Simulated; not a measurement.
**V_N in AlN (F-43m), charge 0**

One charge state (0) of a vacancy in AlN (F-43m), run in a cell of 54 host atoms with 1 N taken out.

Method: plane-wave PAW DFT, r2SCAN; relaxation and single points of a defect supercell.

**1. The starting structure**

The cell holds 53 atoms: 27 Al and 26 N. Its edges and angles: a = 9.408 Å, b = 9.408 Å, c = 9.408 Å, α = 60.0°, β = 60.0°, γ = 60.0°. It derives from AlN (space group F-43m). Nearest the centre at fractional (0.417, 0.417, 0.417): Al32 at 1.92 Å, Al28 at 1.92 Å, Al27 at 1.92 Å, Al44 at 1.92 Å, N24 at 3.14 Å, N29 at 3.14 Å, N22 at 3.14 Å, N31 at 3.14 Å.

Coordinates:

```xyz
53
Lattice="0.0000 6.6525 6.6525 6.6525 0.0000 6.6525 6.6525 6.6525 0.0000" Properties=species:S:1:pos:R:3 pbc="T T T"
Al    0.0000    0.0000    0.0000
N     1.1088    1.1088    1.1088
Al    2.2175    2.2175    0.0000
N     3.3263    3.3263    1.1088
Al    4.4350    4.4350    0.0000
N     5.5438    5.5438    1.1088
Al    2.2175    0.0000    2.2175
N     3.3263    1.1088    3.3263
Al    4.4350    2.2175    2.2175
N     5.5438    3.3263    3.3263
Al    6.6525    4.4350    2.2175
N     7.7613    5.5438    3.3263
Al    4.4350    0.0000    4.4350
N     5.5438    1.1088    5.5438
Al    6.6525    2.2175    4.4350
N     7.7613    3.3263    5.5438
Al    8.8700    4.4350    4.4350
N     9.9788    5.5438    5.5438
Al    0.0000    2.2175    2.2175
N     1.1088    3.3263    3.3263
Al    2.2175    4.4350    2.2175
N     3.3263    5.5438    3.3263
Al    4.4350    6.6525    2.2175
N     5.5438    7.7613    3.3263
Al    2.2175    2.2175    4.4350
N     3.3263    3.3263    5.5438
Al    4.4350    4.4350    4.4350
Al    6.6525    6.6525    4.4350
N     7.7613    7.7613    5.5438
Al    4.4350    2.2175    6.6525
N     5.5438    3.3263    7.7613
Al    6.6525    4.4350    6.6525
N     7.7613    5.5438    7.7613
Al    8.8700    6.6525    6.6525
N     9.9788    7.7613    7.7613
Al    0.0000    4.4350    4.4350
N     1.1088    5.5438    5.5438
Al    2.2175    6.6525    4.4350
N     3.3263    7.7613    5.5438
Al    4.4350    8.8700    4.4350
N     5.5438    9.9788    5.5438
Al    2.2175    4.4350    6.6525
N     3.3263    5.5438    7.7613
Al    4.4350    6.6525    6.6525
N     5.5438    7.7613    7.7613
Al    6.6525    8.8700    6.6525
N     7.7613    9.9788    7.7613
Al    4.4350    4.4350    8.8700
N     5.5438    5.5438    9.9788
Al    6.6525    6.6525    8.8700
N     7.7613    7.7613    9.9788
Al    8.8700    8.8700    8.8700
N     9.9788    9.9788    9.9788
```

Known beforehand: the electronic dielectric constant, 4.64, and the static one, 8.51, computed on the host (DFPT, PBEsol, on the r2SCAN cell), and a cell off the functional's own equilibrium shifts the ionic part.

The relaxed host is scaled by +1.5 % along all axes; the dielectric constants are those of the unstrained host.

The cell's shortest repeat is 9.4 Å.

The total moment is held at 1 μB.

**2. Relaxation, r2SCAN**

Random displacements of about 0.05 Å break the site symmetry at the start, so that the relaxation can reach a distorted minimum if there is one. Forces are taken at one point at (¼, ¼, ¼). The electron count is odd, so at least one spin is unpaired; this run locks the moment at 1 μB.

Input file q0_M1.relax/input.yaml:

```yaml
crystal:
  lattice:
    - [0.0, 6.65250271, 6.65250271]
    - [6.65250271, 0.0, 6.65250271]
    - [6.65250271, 6.65250271, 0.0]
  atoms:
    - { symbol: Al, position: [0.0, 0.0, 0.0] }
    - { symbol: "N", position: [0.08333333, 0.08333333, 0.08333333] }
    - { symbol: Al, position: [0.0, 0.0, 0.33333333] }
    - { symbol: "N", position: [0.08333333, 0.08333333, 0.41666667] }
    - { symbol: Al, position: [0.0, 0.0, 0.66666667] }
    - { symbol: "N", position: [0.08333333, 0.08333333, 0.75] }
    - { symbol: Al, position: [0.0, 0.33333333, 0.0] }
    - { symbol: "N", position: [0.08333333, 0.41666667, 0.08333333] }
    - { symbol: Al, position: [0.0, 0.33333333, 0.33333333] }
    - { symbol: "N", position: [0.08333333, 0.41666667, 0.41666667] }
    - { symbol: Al, position: [0.0, 0.33333333, 0.66666667] }
    - { symbol: "N", position: [0.08333333, 0.41666667, 0.75] }
    - { symbol: Al, position: [0.0, 0.66666667, 0.0] }
    - { symbol: "N", position: [0.08333333, 0.75, 0.08333333] }
    - { symbol: Al, position: [0.0, 0.66666667, 0.33333333] }
    - { symbol: "N", position: [0.08333333, 0.75, 0.41666667] }
    - { symbol: Al, position: [0.0, 0.66666667, 0.66666667] }
    - { symbol: "N", position: [0.08333333, 0.75, 0.75] }
    - { symbol: Al, position: [0.33333333, 0.0, 0.0] }
    - { symbol: "N", position: [0.41666667, 0.08333333, 0.08333333] }
    - { symbol: Al, position: [0.33333333, 0.0, 0.33333333] }
    - { symbol: "N", position: [0.41666667, 0.08333333, 0.41666667] }
    - { symbol: Al, position: [0.33333333, 0.0, 0.66666667] }
    - { symbol: "N", position: [0.41666667, 0.08333333, 0.75] }
    - { symbol: Al, position: [0.33333333, 0.33333333, 0.0] }
    - { symbol: "N", position: [0.41666667, 0.41666667, 0.08333333] }
    - { symbol: Al, position: [0.33333333, 0.33333333, 0.33333333] }
    - { symbol: Al, position: [0.33333333, 0.33333333, 0.66666667] }
    - { symbol: "N", position: [0.41666667, 0.41666667, 0.75] }
    - { symbol: Al, position: [0.33333333, 0.66666667, 0.0] }
    - { symbol: "N", position: [0.41666667, 0.75, 0.08333333] }
    - { symbol: Al, position: [0.33333333, 0.66666667, 0.33333333] }
    - { symbol: "N", position: [0.41666667, 0.75, 0.41666667] }
    - { symbol: Al, position: [0.33333333, 0.66666667, 0.66666667] }
    - { symbol: "N", position: [0.41666667, 0.75, 0.75] }
    - { symbol: Al, position: [0.66666667, 0.0, 0.0] }
    - { symbol: "N", position: [0.75, 0.08333333, 0.08333333] }
    - { symbol: Al, position: [0.66666667, 0.0, 0.33333333] }
    - { symbol: "N", position: [0.75, 0.08333333, 0.41666667] }
    - { symbol: Al, position: [0.66666667, 0.0, 0.66666667] }
    - { symbol: "N", position: [0.75, 0.08333333, 0.75] }
    - { symbol: Al, position: [0.66666667, 0.33333333, 0.0] }
    - { symbol: "N", position: [0.75, 0.41666667, 0.08333333] }
    - { symbol: Al, position: [0.66666667, 0.33333333, 0.33333333] }
    - { symbol: "N", position: [0.75, 0.41666667, 0.41666667] }
    - { symbol: Al, position: [0.66666667, 0.33333333, 0.66666667] }
    - { symbol: "N", position: [0.75, 0.41666667, 0.75] }
    - { symbol: Al, position: [0.66666667, 0.66666667, 0.0] }
    - { symbol: "N", position: [0.75, 0.75, 0.08333333] }
    - { symbol: Al, position: [0.66666667, 0.66666667, 0.33333333] }
    - { symbol: "N", position: [0.75, 0.75, 0.41666667] }
    - { symbol: Al, position: [0.66666667, 0.66666667, 0.66666667] }
    - { symbol: "N", position: [0.75, 0.75, 0.75] }
  host:
    repeats: [3, 3, 3]
    atoms:
      - { symbol: Al, position: [0.0, 0.0, 0.0] }
      - { symbol: "N", position: [0.25, 0.25, 0.25] }
basis:
  ecutwfc: 500
  xc_grid: 2
hamiltonian:
  xc: r2scan
  pseudopotentials: { kind: paw, paw: { folder: soft_1 } }
kpoints:
  mp_grid: { grid: [1, 1, 1], shift: [0.25, 0.25, 0.25] }
magnetization:
  spin_polarized: true
  initial_magnetization: 1
  spin_locking: { lock_magnetization: hard }
scf:
  occupations: { method: fixed }
  max_iter: 80
output:
  forces: true
  charged_corrections:
    epsilon: 4.64
    static_epsilon: 8.51
    defect_position: [0.416667, 0.416667, 0.416667]
relax:
  f_tol: 0.02
  max_steps: 80
  random_displacement: { amplitude: 0.05, seed: 9170 }
checkpoint:
  write: "../q0_M1.relax.run"
  compress: false
  write_wavefunctions: true
  write_every: 100000
```

The run is started by

```console
dft run input.yaml --threads 4 --pin off --max-ram 7536MiB --backend cpu --events-out ev --progress --plain --runs-dir out
```

Numbers of over 12 decimals in the logs are rounded to 6 here.

The program printed:

```text
[... repeated set-up lines and file paths are left out, and long positions are rounded to six places ...]
Warning: This run holds its total moment fixed (magnetization.spin_locking.lock_magnetization: hard) and mixes its density by anderson or broyden (scf.mixing.algorithm, typed or taken by auto). [...]
Engine: dft, aarch64-unknown-linux-gnu
Pseudopotentials: kind: paw
Pseudopotential: Al, paw, valence charge 3, recommended cutoff 500 eV (meta_gga), soft_1/Al.paw
Pseudopotential: N, paw, valence charge 5, recommended cutoff 500 eV (meta_gga), soft_1/N.paw
Functional definition: r2SCAN
  parameter k0 = 0.174
  parameter k1 = 0.065
  parameter a1 = 4.9479
  exchange = r2scan_x(k0 = k0, k1 = k1, a1 = a1)
  correlation = r2scan_c
Crystal: 53 atoms, lattice volume = 588.824 Å³
Basis set: ecut = 500 eV, 15065 PW (Γ), exchange–correlation on 144×144×144 points (8 copies of the dense FFT grid, shifted against one another)
Bands: 159, of which v1, the nominal top of the filled ones, is band 106 counted from 1 (105 counted from 0)
Symmetry: 1 space group operations
k-points: 1
Non-local potential: Al, projectors of the file, l = 0: 2, l = 1: 2, l = 2: 1
Non-local potential: N, projectors of the file, l = 0: 2, l = 1: 2, l = 2: 1
PAW form: soft (Blöchl's): semilocal exchange-correlation on the pseudo side does not see the compensation charge
PAW frozen core: Al, regenerated for the run's functional (the file was generated under x = pbe(κ = 0.804, μ = 0.219515), c = pbe(β = 0.066725))
PAW frozen core: N, regenerated for the run's functional (the file was generated under x = pbe(κ = 0.804, μ = 0.219515), c = pbe(β = 0.066725))
PAW one-centre angular grid: Al, 302 points (default); XC on 160 Gauss nodes
PAW one-centre angular grid: N, 302 points (default); XC on 160 Gauss nodes
Initial density: superposition of atomic densities (chi_scale 0.1, normalization cell, long waves kept (reshape's long-wave potential 0.18 eV rms))
Starting moments: Σ|m| = 1 μB on 53 of 53 sites
Initial wavefunctions: pseudopotential atomic-orbital guess
Functional: x = r2scan, c = r2scan; τ floored in thin density (d = 2e-4 eV/Å³)
SCF iter   1: F=—  HF=-24698.304613 eV  |F-HF|=—  |Δ(HF+E_count)|=         —  Δρ=6.33e-2 (↑6.26e-2 ↓6.33e-2)  dr2=1.20e2  dr2_τ=3.31e0  dr2_m=1.68e-2  M=1.000 μB ∫|m|=1.002 μB  β_m=1.20  ethr=3.10e-3  ⟨swp⟩=5.0  Hψ=1022  notcnv=0  defer=100
preconditioner: auto → Resta (q_TF=auto, 2.299 Å⁻¹)  ε∞=3.3  [insulator: Δε(μ)=0.394 eV  Ē_g=14.645 eV  n_scr=112 (ndim 8)  ℏωp=22.2 eV  f_vac=0.000  ε∞_Penn≈3.3]
spin=Collinear: Resta preconditioning applied to the charge; magnetization (m = ρ↑ − ρ↓) channel mixes plain (no charge-response kernel on spin).
SCF iter   2: F=—  HF=-24675.176755 eV  |F-HF|=—  |Δ(HF+E_count)|=    2.31e1  Δρ=3.22e-2 (↑3.22e-2 ↓3.21e-2)  dr2=3.09e1  dr2_τ=2.70e-1  dr2_m=5.85e-3  M=1.000 μB ∫|m|=1.088 μB  β_m=1.20  ethr=3.10e-3  ⟨swp⟩=3.0  Hψ=562  notcnv=0  defer=102  κ⁻¹=1.0e0(r=1)
SCF iter   3: F=—  HF=-24672.176262 eV  |F-HF|=—  |Δ(HF+E_count)|=    3.00e0  Δρ=1.71e-2 (↑1.70e-2 ↓1.71e-2)  dr2=4.42e0  dr2_τ=4.28e-2  dr2_m=1.16e-3  M=1.000 μB ∫|m|=1.206 μB  β_m=1.20  ethr=3.10e-3  ⟨swp⟩=3.0  Hψ=555  notcnv=0  defer=100  κ⁻¹=5.7e-2(r=2)
SCF iter   4: F=—  HF=-24672.655614 eV  |F-HF|=—  |Δ(HF+E_count)|=   4.79e-1  Δρ=1.11e-2 (↑1.11e-2 ↓1.11e-2)  dr2=1.55e0  dr2_τ=2.05e-2  dr2_m=3.04e-4  M=1.000 μB ∫|m|=1.191 μB  β_m=1.20  ethr=2.10e-3  ⟨swp⟩=2.0  Hψ=282  notcnv=0  defer=103  κ⁻¹=6.7e-3(r=3)
SCF iter   5: F=—  HF=-24672.806987 eV  |F-HF|=—  |Δ(HF+E_count)|=   1.51e-1  Δρ=1.37e-3 (↑1.31e-3 ↓1.37e-3)  dr2=3.16e-2  dr2_τ=5.69e-4  dr2_m=2.41e-4  M=1.000 μB ∫|m|=1.168 μB  β_m=1.20  ethr=7.36e-4  ⟨swp⟩=2.0  Hψ=307  notcnv=0  defer=103  κ⁻¹=8.3e-5(r=4)
SCF iter   6: F=—  HF=-24672.814582 eV  |F-HF|=—  |Δ(HF+E_count)|=   7.60e-3  Δρ=7.58e-4 (↑7.34e-4 ↓7.58e-4)  dr2=9.25e-3  dr2_τ=1.08e-4  dr2_m=1.20e-4  M=1.000 μB ∫|m|=1.157 μB  β_m=1.20  ethr=1.50e-5  ⟨swp⟩=2.5  Hψ=498  notcnv=0  defer=103  κ⁻¹=4.7e-5(r=5)
SCF iter   7: F=—  HF=-24672.818067 eV  |F-HF|=—  |Δ(HF+E_count)|=   3.48e-3  Δρ=3.34e-4 (↑3.34e-4 ↓2.67e-4)  dr2=1.68e-3  dr2_τ=1.34e-5  dr2_m=7.55e-5  M=1.000 μB ∫|m|=1.152 μB  β_m=1.20  ethr=4.39e-6  ⟨swp⟩=3.0  Hψ=387  notcnv=0  defer=103  κ⁻¹=1.6e-5(r=6)
SCF iter   8: F=—  HF=-24672.818912 eV  |F-HF|=—  |Δ(HF+E_count)|=   8.45e-4  Δρ=2.85e-4 (↑2.85e-4 ↓2.04e-4)  dr2=1.52e-3  dr2_τ=7.11e-6  dr2_m=3.76e-5  M=1.000 μB ∫|m|=1.150 μB  β_m=1.20  ethr=7.96e-7  ⟨swp⟩=3.0  Hψ=388  notcnv=0  defer=103  κ⁻¹=1.7e-6(r=7)
SCF iter   9: F=—  HF=-24672.819166 eV  |F-HF|=—  |Δ(HF+E_count)|=   2.54e-4  Δρ=2.34e-4 (↑2.34e-4 ↓1.80e-4)  dr2=1.10e-3  dr2_τ=5.04e-6  dr2_m=1.43e-5  M=1.000 μB ∫|m|=1.150 μB  β_m=1.20  ethr=7.22e-7  ⟨swp⟩=2.5  Hψ=387  notcnv=0  defer=103  κ⁻¹=6.3e-7(r=8)
SCF iter  10: F=—  HF=-24672.819076 eV  |F-HF|=—  |Δ(HF+E_count)|=   9.05e-5  Δρ=1.01e-4 (↑7.78e-5 ↓1.01e-4)  dr2=1.60e-4  dr2_τ=1.30e-6  dr2_m=6.11e-6  M=1.000 μB ∫|m|=1.149 μB  β_m=1.20  ethr=5.19e-7  ⟨swp⟩=3.0  Hψ=519  notcnv=0  defer=103  κ⁻¹=6.4e-7(r=8)
[...]
relax step   2: F+E_penalty+E_count = -24673.77406819 eV  Δ(F+E_penalty+E_count) = -9.547e-1 eV  max|allowed force component| = 9.820e-1 eV/Å  Δτ_max = 0.0730 Å  (9 SCF iters, dr2 threshold 1.00e-4 eV, accepted)
relax step   3: F+E_penalty+E_count = -24674.07888062 eV  Δ(F+E_penalty+E_count) = -3.048e-1 eV  max|allowed force component| = 2.700e-1 eV/Å  Δτ_max = 0.0408 Å  (8 SCF iters, dr2 threshold 6.03e-5 eV, accepted)
relax step   4: F+E_penalty+E_count = -24674.12228255 eV  Δ(F+E_penalty+E_count) = -4.340e-2 eV  max|allowed force component| = 8.776e-2 eV/Å  Δτ_max = 0.0241 Å  (8 SCF iters, dr2 threshold 5.51e-6 eV, accepted)
relax step   5: F+E_penalty+E_count = -24674.12566715 eV  Δ(F+E_penalty+E_count) = -3.385e-3 eV  max|allowed force component| = 3.656e-2 eV/Å  Δτ_max = 0.0124 Å  (9 SCF iters, dr2 threshold 5.82e-7 eV, accepted)
[...]
relax step   6: F+E_penalty+E_count = -24674.12624014 eV  Δ(F+E_penalty+E_count) = -5.730e-4 eV  max|allowed force component| = 1.441e-2 eV/Å  Δτ_max = 0.0055 Å  (9 SCF iters, accepted)
NSCF: frozen V_eff on 1 k-points
the band table was solved once a step of the walk had ended and its energy, with any forces and stress, was formed, with the checks that follow a solve (1903 applications of the Hamiltonian). They found nothing against the state; [...]
iter 1 solved again at ethr=1.34e-12 eV; its pass at ethr=3.10e-3 eV (dr2=2.82e-9 eV) is discarded
SCF iter   1: F=—  HF=-24674.126240 eV  |F-HF|=—  |Δ(HF+E_count)|=         —  Δρ=3.86e-7 (↑3.55e-7 ↓3.86e-7)  dr2=2.79e-9  dr2_τ=1.94e-11  dr2_m=3.88e-11  M=1.000 μB ∫|m|=1.206 μB  β_m=1.20  ethr=1.34e-12  ⟨swp⟩=2.0  Hψ=1089  notcnv=0
SCF iter   2: F=-24674.126240 eV  HF=-24674.126240 eV  |F-HF|=8.00e-10  |Δ(HF+E_count)|=  8.99e-10  Δρ=2.72e-7 (↑2.65e-7 ↓2.72e-7)  dr2=1.57e-9  dr2_τ=7.57e-12  dr2_m=3.10e-12  M=1.000 μB ∫|m|=1.206 μB  ethr=1.32e-12  ⟨swp⟩=2.0  Hψ=485  notcnv=0
SCF 7 converged in 2 iterations: F = -24674.126240 eV  dr2 = 1.57e-9
NSCF: frozen V_eff on 1 k-points
the band table was solved once a step of the walk had ended and its energy, with any forces and stress, was formed, with the checks that follow a solve (1259 applications of the Hamiltonian). They found nothing against the state; [...]
SCF converged after 2 iterations
Stability not checked: this state was not tested for a lower state beside it, because the mixer in use, unlike msr1, does not test its closes by its own steps (another_mixer; see scf.mixing.algorithm and scf.lower_state_search)
Magnetization: 1.0000 μB (106.0000 up, 105.0000 down)
Absolute magnetization: 1.2126 μB (∫|ρ↑−ρ↓|, with the PAW one-centre terms)
Spin contamination: 0.0191 ħ² per cell (⟨S²⟩ above its minimum at these occupations)
Per-site moments (μB) at R_I (Å): [(0.000703209, 0.790375), (0.000239598, 0.790090), (0.00120073, 0.787965), [... 50 left out ...]
Free energy (F): -24674.126240 eV
Harris-Foulkes:  -24674.126240 eV  (|F-HF|=8.00e-10)
Internal energy: -24674.126240 eV  (E = F + TS)
E sigma→0 (E₀):  -24674.126240 eV
Fermi energy:    9.571398 (↑ 9.571398, ↓ 6.599279) eV
--- Per-component energies (eV) ---
  E_band       = 215.921492
  E_kinetic    = 4077.921556
  E_local      = -5815.066298  (includes V_loc(G=0)·N_el)
  E_nonlocal   = 1131.772643
  E_hartree    = 2181.809360
  E_xc         = -2520.854443
  E_vxc        = -3072.584465  (∫ρ·V_xc dr)
  E_paw        = -16196.324701  (= ΣΔE_a)
  E_vpaw       = -633.991542  (= ΣTr[D̂ρ^β])
  E_aug_tail   = 0.000330  (compensation charges beyond the density's cutoff)
  E_vtau       = 164.250725  (kinetic-family band-sum trace: ∫τ·v_τ [+ j·A + Jᵃ·Aᵃ] dr)
  E_ewald      = -7530.993085
  E_core_change = -2.391603  (= ΣΔE_core)
  E_smearing   = -0.000000  (= −TS)
  E_closure    = -0.000000  (closes the sum)
  Σ components = -24674.126240   (vs F -24674.126240, Δ=0.00e0)
--- Forces (eV/Å), atoms counted from 1 ---
  atom   1  Al    -0.00160749    -0.00477453     0.00525338
  atom   2  N      0.00612143     0.00550344    -0.00251793
  [... 9 atoms left out ...]
  atom  12  N      0.00279902    -0.00358373    -0.00112586
  [... 3 atoms left out ...]
  atom  16  N     -0.00694349     0.00615589     0.00330166
  [... 7 atoms left out ...]
  atom  24  N      0.00236137    -0.00396876    -0.01165060
  [... 2 atoms left out ...]
  atom  27  Al    -0.00192908     0.00627478    -0.00493973
  atom  28  Al    -0.01321013     0.00890617     0.00700796
  [... 2 atoms left out ...]
  atom  31  N     -0.00269190     0.00028664    -0.00137338
  atom  32  Al     0.01412704    -0.00084722     0.00971411
  [... 6 atoms left out ...]
  atom  39  N     -0.01221263     0.00382149    -0.00393478
  [... 3 atoms left out ...]
  atom  43  N      0.00076655    -0.00398741     0.00181143
  atom  44  Al     0.01038295     0.00469031    -0.01136938
  [... 9 atoms left out ...]
  max |Σ_I F_I| component: 3.50e-3 eV/Å
--- Band table (eV) ---
  k-point 0 ↑: bands = ["-9.2191", "-8.5372", "-8.2005", "-8.1630", [... 151 left out ...] "16.8932", "17.2535", "17.3595", "17.3893"]
  k-point 0 ↓: bands = ["-9.2016", "-8.5179", "-8.1745", "-8.1447", [... 151 left out ...] "16.9387", "17.3557", "17.4097", "17.4118"]
--- Relaxed structure (6 steps of the walk, 6 accepted, 0 SCFs on fresh bases) ---
  F+E_penalty+E_count = -24674.12624014 eV   max|allowed force component| = 1.441e-2 eV/Å
  atoms:
    - { symbol: Al, position: [-0.000803, -0.000138, -0.000575] }
    - { symbol: N, position: [0.082987, 0.083305, 0.083132] }
    [... 9 atoms left out ...]
    - { symbol: N, position: [0.087687, 0.416281, 0.747000] }
    [... 3 atoms left out ...]
    - { symbol: N, position: [0.079473, 0.751615, 0.419073] }
    [... 7 atoms left out ...]
    - { symbol: N, position: [0.415558, 0.081303, 0.750818] }
    [... 2 atoms left out ...]
    - { symbol: Al, position: [0.324888, 0.343781, 0.325058] }
    - { symbol: Al, position: [0.342431, 0.329747, 0.668289] }
    [... 2 atoms left out ...]
    - { symbol: N, position: [0.418862, 0.751593, 0.079730] }
    - { symbol: Al, position: [0.328197, 0.665850, 0.328384] }
    [... 6 atoms left out ...]
    - { symbol: N, position: [0.750621, 0.081361, 0.415700] }
    [... 3 atoms left out ...]
    - { symbol: N, position: [0.746831, 0.416283, 0.087856] }
    - { symbol: Al, position: [0.668148, 0.329718, 0.342620] }
    [... 9 atoms left out ...]
```

The job ended after 2.2 min (4 threads of Arm Neoverse V1, shared host; peak memory 1.8 GiB).

Step by step:

| step | energy less that of the first step (eV) | largest force component (eV/Å) |
| --- | --- | --- |
| 1 | 0.0000 | 1.5821 |
| 2 | -0.9547 | 0.9820 |
| 3 | -1.2596 | 0.2700 |
| 4 | -1.3030 | 0.0878 |
| 5 | -1.3063 | 0.0366 |
| 6 | -1.3069 | 0.0144 |

The atoms that moved most (Å, from the sites as typed, ahead of the random displacement, the mean shift of all atoms taken out):

| atom | dx | dy | dz | length |
| --- | --- | --- | --- | --- |
| Al27 | 0.014 | -0.104 | 0.014 | 0.106 |
| Al44 | 0.038 | 0.079 | -0.013 | 0.088 |
| Al28 | -0.013 | 0.079 | 0.038 | 0.088 |
| Al32 | -0.039 | -0.060 | -0.039 | 0.081 |
| N10 | 0.009 | -0.023 | -0.037 | 0.045 |
| N26 | -0.037 | -0.022 | 0.009 | 0.044 |
| N45 | 0.013 | 0.023 | 0.035 | 0.044 |
| N29 | 0.035 | 0.023 | 0.013 | 0.044 |

The largest force component ends at 0.0144 eV/Å, within the tolerance of 0.02 eV/Å. The energy fell by 1.31 eV, counted from the randomly displaced start.

The atoms nearest to the centre after the run:

| atom | distance (Å) |
| --- | --- |
| Al32 | 1.916 |
| Al44 | 1.934 |
| Al28 | 1.935 |
| Al27 | 1.971 |
| N43 | 3.100 |
| N12 | 3.101 |
| N33 | 3.102 |
| N22 | 3.102 |
| N39 | 3.148 |
| N24 | 3.149 |
| N31 | 3.161 |
| N16 | 3.162 |

(Continued in part 2 of 2.)

[Logs are printed without paths, hosts, clocks, repeated set-up lines and the standing remarks that a program may print on its own settings, such as how far it seeks lower states.]

[Hosts, paths, dates, database ids (printed as entryN), source tags and the programs' standing remarks are cut or masked in the printed files.]

[A defect's name tells the site on which it was built; relaxed atoms can leave that site.]

[For some hosts the program warned that the k-mesh of the response run may be too coarse for force constants and the static dielectric constant; such warnings are not shown here.]
